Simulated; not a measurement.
All by the program, PBE, independent particles, without spin-orbit coupling, without spin polarisation; meshes and broadenings differ.

Problem. Order these by least direct gap, lowest first.
A. CaH2O2 sheet (P-3m1), 2.3 Å² an atom
B. WO2 sheet (P-6m2), 2.3 Å² an atom
C. H2PdO2 sheet (C2/m), 2.0 Å² an atom
D. BeH2O2 sheet (P-3m1), 1.3 Å² an atom

Solution. C (1.66 eV), B (1.90 eV), D (2.53 eV), A (3.72 eV).

For reference: WO2 sheet, least direct gap 1.90 eV, static polarisability 4.30 Å, strongest peak along the first axis at 8.91 eV; BeH2O2 sheet, least direct gap 2.53 eV, static polarisability 0.77 Å; CaH2O2 sheet, least direct gap 3.72 eV, static polarisability 0.68 Å, strongest peak along the first axis at 10.30 eV; H2PdO2 sheet, least direct gap 1.66 eV, static polarisability 1.40 Å, strongest peak along the first axis at 4.65 eV.

Note: cells built here by substitution need not match a known phase.

Measured cost of this study's runs, whether or not they are used above (PBE, cutoff 420 eV), on shared hosts:

| run | formula | atoms | k-mesh | dense mesh | hardware | wall time |
| --- | --- | --- | --- | --- | --- | --- |
| cell relaxation | WO2 | 3 | 12×12×1 | – | 4 threads of Arm Neoverse N1 | 40 s |
| SCF and bands | WO2 | 3 | 11×11×1 | – | 4 threads of Arm Neoverse N1 | 8.8 s |
| SCF and optical response | WO2 | 3 | 11×11×1 | 21×21×1 | 4 threads of Arm Neoverse N1 | 48 s |
| cell relaxation | BeH2O2 | 5 | 11×11×1 | – | 4 threads of Intel Xeon Platinum 8488C (Sapphire Rapids) | 16 s |
| SCF and bands | BeH2O2 | 5 | 11×11×1 | – | 4 threads of Intel Xeon Platinum 8488C (Sapphire Rapids) | 2.6 s |
| SCF and optical response | BeH2O2 | 5 | 11×11×1 | 16×16×1 | 4 threads of Intel Xeon Platinum 8488C (Sapphire Rapids) | 10 s |
| cell relaxation | CaH2O2 | 5 | 9×9×1 | – | 4 threads of Intel Xeon 6975P-C (Granite Rapids) | 19 s |
| SCF and bands | CaH2O2 | 5 | 8×8×1 | – | 4 threads of Intel Xeon 6975P-C (Granite Rapids) | 2.1 s |
| SCF and optical response | CaH2O2 | 5 | 8×8×1 | 12×12×1 | 4 threads of Intel Xeon 6975P-C (Granite Rapids) | 15 s |
| cell relaxation | H2PdO2 | 5 | 9×9×1 | – | 4 threads of Intel Xeon 6975P-C (Granite Rapids) | 66 s |
| SCF and bands | H2PdO2 | 5 | 10×10×1 | – | 4 threads of Intel Xeon 6975P-C (Granite Rapids) | 2.1 s |
| SCF and optical response | H2PdO2 | 5 | 10×10×1 | 14×14×1 | 4 threads of Intel Xeon 6975P-C (Granite Rapids) | 14 s |
